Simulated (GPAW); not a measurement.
# Angle-resolved view of monolayer T-PtS2, part 2 of 3

How far below the vacuum do the levels of monolayer T-PtS2 lie, and where along the normal do they sit? Spin–orbit coupling is left out of the bands unless a step names it.

GPAW 26.7.0; DFT, PBEsol, PAW datasets of GPAW, plane waves, scalar-relativistic.

So far, gap on the k-mesh (eV): step 2 (relaxation) 2.03.

**3. Bands by layer**

The main run: bands along the zone's path, the DOS and the planar potential.

run.py reads:

```python
import json
import numpy as np
from ase import Atoms
from ase.parallel import paropen
from gpaw import GPAW, PW, FermiDirac, Mixer, MixerDif, setup_paths

setup_paths.insert(0, '.')
atoms = Atoms(['S', 'Pt', 'S'],
              cell=[[3.5432, 0.0, 0.0], [-1.7716, 3.068501, 0.0], [0.0, 0.0, 17.287615]],
              scaled_positions=[[0.333332, 0.666664, 0.570183], [-0.0, -0.0, 0.5], [0.666668, 0.333336, 0.429817]],
              pbc=(True, True, True))
params = dict(mode=PW(420),
              xc='PBEsol',
              kpts={'size': (12, 12, 1), 'gamma': True},
              occupations=FermiDirac(0.02),
              nbands=-8,
              maxiter=200,
              txt='gs.txt',
              mixer=Mixer(0.05, 8, 80))
atoms.calc = calc = GPAW(**params)
atoms.get_potential_energy()
ef = calc.get_fermi_level()
nk, ns = len(calc.get_ibz_k_points()), calc.get_number_of_spins()
out = dict(free=atoms.get_potential_energy(force_consistent=True), ef=ef, nel=calc.get_number_of_electrons(), cell=atoms.cell[:], frac=atoms.get_scaled_positions(wrap=False),
           eig=[[calc.get_eigenvalues(k, s) for k in range(nk)] for s in range(ns)], forces=atoms.get_forces(apply_constraint=False))
out['v'] = calc.get_electrostatic_potential().mean(axis=(0, 1))
out['site_potential'] = calc.get_atomic_electrostatic_potentials()
dos = calc.dos(shift_fermi_level=False)
e = ef + np.arange(-30, 12, 0.05)
out['e'], out['dos'] = e - ef, dos.raw_dos(e, width=0.12)
kpts = [[0.333333, 0.333333, 0.0], [0.316667, 0.316667, 0.0], [0.3, 0.3, 0.0], [0.283333, 0.283333, 0.0], ..., [0.35, 0.3, 0.0]]  # list cut here
bands = calc.fixed_density(kpts=kpts, symmetry='off', txt='bands.txt', convergence={'bands': -2})
out['band_e'] = [[bands.get_eigenvalues(k, s) for k in range(len(kpts))] for s in range(ns)]
bands.write('bands.gpw', mode='all')
with paropen('out.json', 'w') as f:
    json.dump(out, f, default=lambda a: a.tolist())
```

Command:

```console
> gpaw-setup -f PBEsol S > setup.log
> gpaw-setup -f PBEsol Pt > setup.log
> OMP_NUM_THREADS=1 mpirun -n 2 gpaw python run.py > run.log
```

Numbers of over 12 decimals in the logs are rounded to 6 here.

What it wrote:

```text
__  _  _
 | _ |_)|_||  |
 |__||  | ||/\| - 26.7.0

units:  Angstrom and eV
cores:  2
OpenMP: True

Versions:

Paths:
        _gpaw.cpython-312-x86_64-linux-gnu.so

Git-hashes:

OMP_NUM_THREADS: 1

Environment variables:
  GPAW_CPUPY:          False
  GPAW_DEBUG:          False
  GPAW_MPI_BACKEND:    cgpaw
  GPAW_MPI_OPTIONS:    None
  GPAW_NO_C_EXTENSION: False
  GPAW_NO_GPU_MPI:     False
  GPAW_TRACE:          False
  GPAW_USE_GPUS:       False

Input parameters:
  mode=PW(ecut=420.0),
  kpts=MonkhorstPack(size=(12, 12, 1), gamma=True),
  maxiter=200,
  mixer=Pulay(name='pulay', nmaxold=8, beta=0.05, weight=80, sigma=0.015, g_ss=None),
  nbands=-8,
  occupations=Occupations(name='fermi-dirac', width=0.02, fixmagmom=False),
  xc=XC(name='PBEsol')

Diagonalizing LCAO Hamiltonian
Converting LCAO to pw mode

         S

       Pt
            S

Atoms  # Å, Bohr magnetons
|   | symbol |        x |        y |        z |    initial magnetic moments |
|---|--------|----------|----------|----------|-----------------------------|
| 0 |      S | 0.000000 | 2.045659 | 9.857104 | ( 0.0000,  0.0000,  0.0000) |
| 1 |     Pt | 0.000000 | 0.000000 | 8.643807 | ( 0.0000,  0.0000,  0.0000) |
| 2 |      S | 1.771600 | 1.022842 | 7.430511 | ( 0.0000,  0.0000,  0.0000) |

Unit cell  # Å
| periodic |         x |        y |         z |   lengths |     angles |
|----------|-----------|----------|-----------|-----------|------------|
|      yes |  3.543200 | 0.000000 |  0.000000 |  3.543200 |  90.000000 |
|      yes | -1.771600 | 3.068501 |  0.000000 |  3.543200 |  90.000000 |
|      yes |  0.000000 | 0.000000 | 17.287615 | 17.287615 | 120.000002 |

Number of symmetries: 4
Symmetry operations  # r_c * U_cc + t_c -> r_c
|   | kind |            matrix            |
|---|------|------------------------------|
| 0 |  E   |  1, 0, 0,  0, 1, 0,  0, 0, 1 |
| 1 |  C2  |  1, 0, 0, -1,-1, 0,  0, 0,-1 |
| 2 |  σ   | -1, 0, 0,  1, 1, 0,  0, 0, 1 |
| 3 |  i   | -1, 0, 0,  0,-1, 0,  0, 0,-1 |

BZ-sampling:
  Number of BZ points: 144
  Number of IBZ points: 43

  Monkhorst-Pack size: [12, 12, 1]
  Monkhorst-Pack shift: [0.041667, 0.041667, 0.0]

K-points  # in reciprocal-cell coordinates
|     |                                coordinates |     weight |
|-----|--------------------------------------------|------------|
|   0 | ( -0.00000000,  -0.00000000,   0.00000000) | 0.00694444 |
|   1 | ( -0.00000000,   0.08333333,   0.00000000) | 0.01388889 |
|   2 | ( -0.00000000,   0.16666667,   0.00000000) | 0.01388889 |
|   3 | ( -0.00000000,   0.25000000,   0.00000000) | 0.01388889 |
|   4 | ( -0.00000000,   0.33333333,   0.00000000) | 0.01388889 |
|   5 | ( -0.00000000,   0.41666667,   0.00000000) | 0.01388889 |
|   6 | ( -0.00000000,   0.50000000,   0.00000000) | 0.00694444 |
|   7 | (  0.08333333,  -0.00000000,   0.00000000) | 0.02777778 |
|   8 | (  0.08333333,   0.08333333,   0.00000000) | 0.02777778 |
|   9 | (  0.08333333,   0.16666667,   0.00000000) | 0.02777778 |
| ... |                                            |            |
|  42 | (  0.50000000,   0.50000000,   0.00000000) | 0.01388889 |

Plane wave coefficients: 3701
Cutoff: 420.0 eV

Spin-components: 1 (collinear spins)
Bands:           22
Projectors:      16
Spin-degeneracy: 2
Datatype:        complex128

  Storage: CPU
  Wave functions: 55_079_904 bytes (27_539_952 per core)
  Projectors: 57_583_536 bytes (28_791_768 per core)

Parallelization:
  kpt:    2
  domain: 1
  band:   1

Density:
  Valence electrons: 28.0
  Components: 1
  Grid points: [18 18 84]
  Charge: 0.0  # |e|

Potential:
  Grid points: [18 18 84]

species:
  S:
    name:    Sulfur
    Z:       16.0
    valence: 6
    core:    10
    charge:  0.0  # [|e|]
    compensation charges:
      type: gauss
      rc: 0.24  # [Å]
      lmax: 2
    cutoffs:
      filter: 1.77  # [Å]
      core: 1.66  # [Å]
    projectors
    | kind |    occ | energy [eV] | rcut [Å] |
    |------|--------|-------------|----------|
    |   3s |  2.000 |     -17.192 |    0.974 |
    |   3p |  4.000 |      -6.978 |    0.979 |
    |    s |        |      10.020 |    0.974 |
    |    p |        |      20.234 |    0.979 |
    |    d |        |       0.000 |    0.900 |

    Using partial waves for S as LCAO basis

  Pt:
    name:    Platinum
    Z:       78.0
    valence: 16
    core:    62
    charge:  0.0  # [|e|]
    compensation charges:
      type: gauss
      rc: 0.41  # [Å]
      lmax: 2
    cutoffs:
      filter: 2.26  # [Å]
      core: 2.26  # [Å]
    projectors
    | kind |    occ | energy [eV] | rcut [Å] |
    |------|--------|-------------|----------|
    |   6s |  1.000 |      -5.666 |    1.307 |
    |   5p |  6.000 |     -56.073 |    1.371 |
    |   6p |  0.000 |      -0.783 |    1.371 |
    |   5d |  9.000 |      -6.179 |    1.307 |
    |    s |        |      21.545 |    1.307 |
    |    d |        |      21.032 |    1.307 |

    Using partial waves for Pt as LCAO basis

Reference energy: -521915.989661  # eV

eigensolver:
  PPCG
  Converge bands: occupied
  niter=2

density mixing:
  Pulay-Mixer
  Linear mixing parameters: 0.05
  Old densities: 8
  Fourier metric: weight=80, sigma=0.015

occupation numbers:
  Fermi-Dirac:
    width: 0.0200  # eV

poisson solver:
  ecut: 3360.0  # eV

xc functional:
  name: PBEsol with 2 nearest neighbor stencil

Initialization done in: 2.655 s

convergence criteria:
- Maximum [total energy] change in last 3 cyles: 0.0005 eV / valence electron
- Maximum integral of absolute [dens]ity change: 0.0001 electrons / valence electron
- Maximum integral of absolute [eigenst]ate change: 4e-08 eV^2 / valence electron
maximum number of iterations: 200

SCF iterations
|iter     |     time |      energy | eigst |  dens |
|---------|----------|-------------|-------|-------|
|iter:   1|          |  -18.657398 | +0.32 |       |
|iter:   2|          |  -18.142232 | -1.23 | -1.06 |
|iter:   3|          |  -17.267429 | -0.97 | -1.13 |
|iter:   4|          |  -17.220572 | -2.34 | -1.46 |
|iter:   5|          |  -17.158987 | -2.51 | -1.52 |
|iter:   6|          |  -17.159799 | -2.46 | -1.97 |
|iter:   7|          |  -17.145250 | -2.91 | -2.04 |
|iter:   8|          |  -17.145375 | -4.24 | -2.87 |
|iter:   9|          |  -17.145408c| -4.52 | -3.00 |
|iter:  10|          |  -17.145418c| -5.33 | -3.55 |
|iter:  11|          |  -17.145445c| -5.24 | -3.60 |
|iter:  12|          |  -17.145445c| -6.06 | -4.05c|
|iter:  13|          |  -17.145444c| -6.76 | -4.37c|
|iter:  14|          |  -17.145447c| -6.28 | -4.35c|
|iter:  15|          |  -17.145447c| -7.13 | -5.25c|
|iter:  16|          |  -17.145447c| -7.51c| -5.32c|

Converged in 16 steps
SCF loop duration: 40.176 s (2.511 s/step)
Energy contributions relative to reference atoms: (reference = -521915.989661)

Energy contributions:
  Kinetic:          -1.510165
  Coulomb:          -1.568684
  Zero:             -0.431094
  External:          0.000000
  Xc:              -13.635504
  Entropy:          -0.000000
  Spinorbit:         0.000000
  ----------------------------
  Free energy:     -17.145447
  Extrapolated:    -17.145447

dipole moment: (-6.148446, -10.649420, 0.000006)  # |e|*Ang

Fermi level: -1.672
Eigenvalues  # (at kpt = [-0.000, -0.000, 0.000])
| band index |      eig [eV] | occ [0-2] |
|------------|---------------|-----------|
|          0 |       -55.560 |     2.000 |
|        ... |               |           |
|          6 |        -8.369 |     2.000 |
|          7 |        -7.946 |     2.000 |
|          8 |        -5.625 |     2.000 |
|          9 |        -5.624 |     2.000 |
|         10 |        -3.394 |     2.000 |
|         11 |        -3.314 |     2.000 |
|         12 |        -2.888 |     2.000 |
|         13 |        -2.888 |     2.000 |
|         14 |         0.679 |     0.000 |
|         15 |         0.679 |     0.000 |
|         16 |         2.883 |     0.000 |
|         17 |         3.105 |     0.000 |
|         18 |         3.705 |     0.000 |
|         19 |         3.973 |     0.000 |
|         20 |         5.266 |     0.000 |
|         21 |         5.764 |     0.000 |

Gap: 1.752 eV
Transition (v -> c):
  (s=0, k=16, n=13, [0.17, 0.17, 0.00]) -> (s=0, k=21, n=14, [0.25, -0.00, 0.00])
Direct/indirect transitions are different
Direct gap: 1.910 eV
Transition at: (s=0, k=21, n=13, [0.25, -0.00, 0.00])

Forces  # eV/Ang
|       x |        y |        z |
|---------|----------|----------|
| 0.00000 | -0.00003 |  0.00780 |  # S    0
| 0.00000 |  0.00000 |  0.00000 |  # Pt   1
| 0.00000 |  0.00003 | -0.00780 |  # S    2

Force computation time: 0.174  # s
```

It took 1.7 min on 2 MPI ranks of Intel Xeon at 2.80GHz (Skylake/Cascade Lake), shared host.

This step gave:

```
Fermi energy                                                        : -1.672 eV
gap on the k-mesh                                                   : 1.752 eV
ionisation potential, upper face                                    : 6.350 eV
upper vacuum level less the lowest empty level (Kohn–Sham affinity) : 4.598 eV
ionisation potential, lower face                                    : 6.350 eV
```

A(k,E), total over k along the path and E. Zero: valence-band maximum.

Values in eV⁻¹, 12 rows by 16 columns, each cell a mean:
```
0.01 0.12 0.13 0.15 1.31 2.03 2.42 2.36 1.77 1.23 0.67 0.43 0.83 0.77 0.61 0.05
0.01 0.02 0.02 0.02 0.05 0.21 0.71 0.42 0.10 0.06 0.19 0.53 0.51 0.14 0.03 0.02
0.03 0.04 0.04 0.04 0.06 0.17 0.60 0.33 0.10 0.07 0.08 0.12 0.15 0.09 0.05 0.03
0.76 0.87 0.85 0.69 1.02 1.51 1.14 1.41 1.18 0.87 1.11 1.54 1.56 1.58 1.22 0.78
0.93 0.83 0.85 1.04 0.70 0.13 0.07 0.09 0.51 0.84 0.57 0.10 0.07 0.09 0.48 0.92
0.09 0.14 0.42 0.71 0.72 0.63 0.30 0.46 0.74 0.42 0.14 0.06 0.05 0.06 0.08 0.09
1.59 1.17 1.21 1.82 1.86 2.15 3.01 2.62 1.88 2.16 2.00 0.91 0.25 0.71 1.44 1.59
0.69 1.68 1.69 0.85 0.85 0.71 0.20 0.44 0.86 0.84 1.19 2.36 3.12 2.00 0.93 0.63
1.57 0.73 0.30 0.27 0.66 1.52 1.59 1.58 1.14 0.84 0.97 1.06 1.02 1.64 1.50 1.64
1.38 1.68 1.85 1.76 1.21 0.27 0.16 0.19 0.68 1.08 1.05 1.34 1.64 1.67 1.84 1.37
2.14 1.81 2.08 2.22 2.06 1.64 1.35 1.48 1.87 2.14 1.91 1.24 0.91 0.91 1.20 2.07
0.39 0.68 0.30 0.23 0.47 0.90 1.19 1.06 0.66 0.37 0.59 0.84 0.83 0.84 0.85 0.47
```
Columns: k along the path (Å⁻¹) from 0 to 2.80; rows upwards: E (eV) from -6.77 to 6.63.

A(k,E), top over k along the path and E. Zero: valence-band maximum.

Ten even steps from '0' (0.00 eV⁻¹) to '9' (0.78 eV⁻¹), each cell a mean:
```
000000049744554696100001001100
000000000477677510122222220000
000000000001210000000000000000
000000000000000000000000000000
000000000000000000000000000000
000000000012221000000011000000
001110001110001111111222232100
332112321100000110121000001233
000000000000000001000000000000
000000000000000000000000000000
000001221110001111000000000000
111111244443334444421000000111
321122100013431000021210123323
000110000100000100001223310000
111000000000000000111111111111
000000000000000000000000000000
332100000000000000000000002333
001221100000000000111122221000
000001111000000011111100000000
100011101122222210000000000001
000000000000000000000000000000
000000000000000000000000000000
```
Columns: k along the path (Å⁻¹) from 0 to 2.80; rows upwards: E (eV) from -6.77 to 6.63.

A(k,E), middle over k along the path and E. Zero: valence-band maximum.

Values in eV⁻¹, 12 rows by 16 columns, each cell a mean:
```
0.00 0.03 0.04 0.01 0.06 0.18 0.24 0.23 0.14 0.19 0.17 0.10 0.15 0.19 0.16 0.01
0.00 0.01 0.01 0.00 0.00 0.02 0.07 0.04 0.01 0.01 0.05 0.13 0.13 0.04 0.01 0.00
0.01 0.01 0.01 0.01 0.01 0.02 0.07 0.04 0.01 0.01 0.01 0.02 0.03 0.02 0.01 0.01
0.17 0.21 0.21 0.13 0.15 0.20 0.14 0.18 0.16 0.11 0.18 0.30 0.31 0.31 0.27 0.17
0.19 0.14 0.13 0.19 0.13 0.02 0.01 0.01 0.09 0.20 0.16 0.03 0.02 0.02 0.08 0.19
0.03 0.04 0.10 0.15 0.15 0.10 0.04 0.06 0.14 0.09 0.04 0.02 0.01 0.02 0.02 0.03
0.59 0.37 0.33 0.43 0.38 0.38 0.45 0.42 0.36 0.45 0.49 0.25 0.07 0.21 0.47 0.60
0.14 0.58 0.67 0.32 0.19 0.10 0.05 0.07 0.14 0.20 0.33 0.73 1.14 0.79 0.31 0.13
0.61 0.36 0.14 0.09 0.24 0.68 0.80 0.76 0.49 0.35 0.41 0.46 0.50 0.64 0.58 0.62
0.54 0.53 0.48 0.48 0.41 0.11 0.07 0.08 0.24 0.31 0.32 0.36 0.41 0.45 0.59 0.54
0.61 0.56 0.73 0.86 0.85 0.69 0.57 0.63 0.79 0.85 0.63 0.38 0.28 0.26 0.33 0.59
0.11 0.19 0.09 0.09 0.20 0.42 0.57 0.51 0.30 0.15 0.22 0.28 0.27 0.27 0.26 0.14
```
Columns: k along the path (Å⁻¹) from 0 to 2.80; rows upwards: E (eV) from -6.77 to 6.63.

Peaks of A(k,E) at the labelled points: for each region the eleven nearest the zero at most, each over 6 % of that point's highest, and the highest may be left out; weight and spread sum the levels within three half widths or 0.3 eV, so near peaks share levels. Peaks of the spectral function, the first 40 of 71 rows:

```
point  weight on  E (eV)  A (1/eV)  weight near the peak  rms spread of levels (eV)
    K      total   -5.35     7.204                     3                      0.082
    K      total   -3.53     6.407                     2                          0
    K      total   -2.61     3.642                     2                      0.143
    K      total   -2.33     3.616                     2                      0.143
    K      total   -0.77     6.409                     2                          0
    K      total    2.15     6.377                     2                          0
    K        top   -5.35     0.196                 0.082                      0.082
    K        top   -3.53     0.711                 0.224                          0
    K        top   -2.33      0.22                 0.075                      0.097
    K        top   -0.77     0.704                  0.22                          0
    K        top    2.15     0.721                 0.226                          0
    K     middle   -5.35      2.07                  0.85                      0.081
    K     middle   -3.53      2.66                 0.833                          0
    K     middle   -2.61     1.728                 0.589                       0.09
    K     middle   -0.77     2.457                 0.768                          0
    K     middle    2.15     1.365                 0.427                          0
    Γ      total   -5.77     6.539                     2                          0
    Γ      total   -5.35     3.535                     1                          0
    Γ      total   -3.03     6.367                     2                          0
    Γ      total   -0.75     5.782                     2                       0.04
    Γ      total   -0.29     6.666                     2                          0
    Γ      total    3.29     6.347                     2                          0
    Γ      total    5.49     3.823                     2                      0.111
    Γ      total    5.71     3.851                     2                      0.111
    Γ      total    6.31     3.719                     2                      0.134
    Γ      total    6.57     3.656                     2                      0.134
    Γ        top   -5.75     0.077                 0.017                          0
    Γ        top   -5.35     0.394                 0.123                          0
    Γ        top   -0.73     0.911                 0.327                       0.04
    Γ        top   -0.29     0.328                 0.087                          0
    Γ        top    3.29     0.486                 0.152                          0
    Γ        top    5.49      1.01                 0.451                      0.107
    Γ        top    5.69     0.715                 0.451                      0.107
    Γ        top    6.31     0.883                 0.312                      0.098
    Γ     middle   -5.77     3.194                 0.984                          0
    Γ     middle   -5.35     1.357                 0.372                          0
    Γ     middle   -3.03     3.254                 1.025                          0
    Γ     middle   -0.73       1.1                 0.371                      0.036
    Γ     middle   -0.29     0.705                 0.201                          0
    Γ     middle    3.29     0.746                 0.235                          0
```

(Continued in part 3 of 3.)

[Logs are printed without paths, hosts, clocks, repeated set-up lines and the standing remarks that a program may print on its own settings, such as how far it seeks lower states.]

[Hosts, paths, dates, database ids (printed as entryN), source tags and the programs' standing remarks are cut or masked in the printed files.]

[Maps of the electrostatic potential energy from the unnamed code leave out the sawtooth potential of an applied field or a dipole correction, so their vacuum need not be flat; work functions include it.]
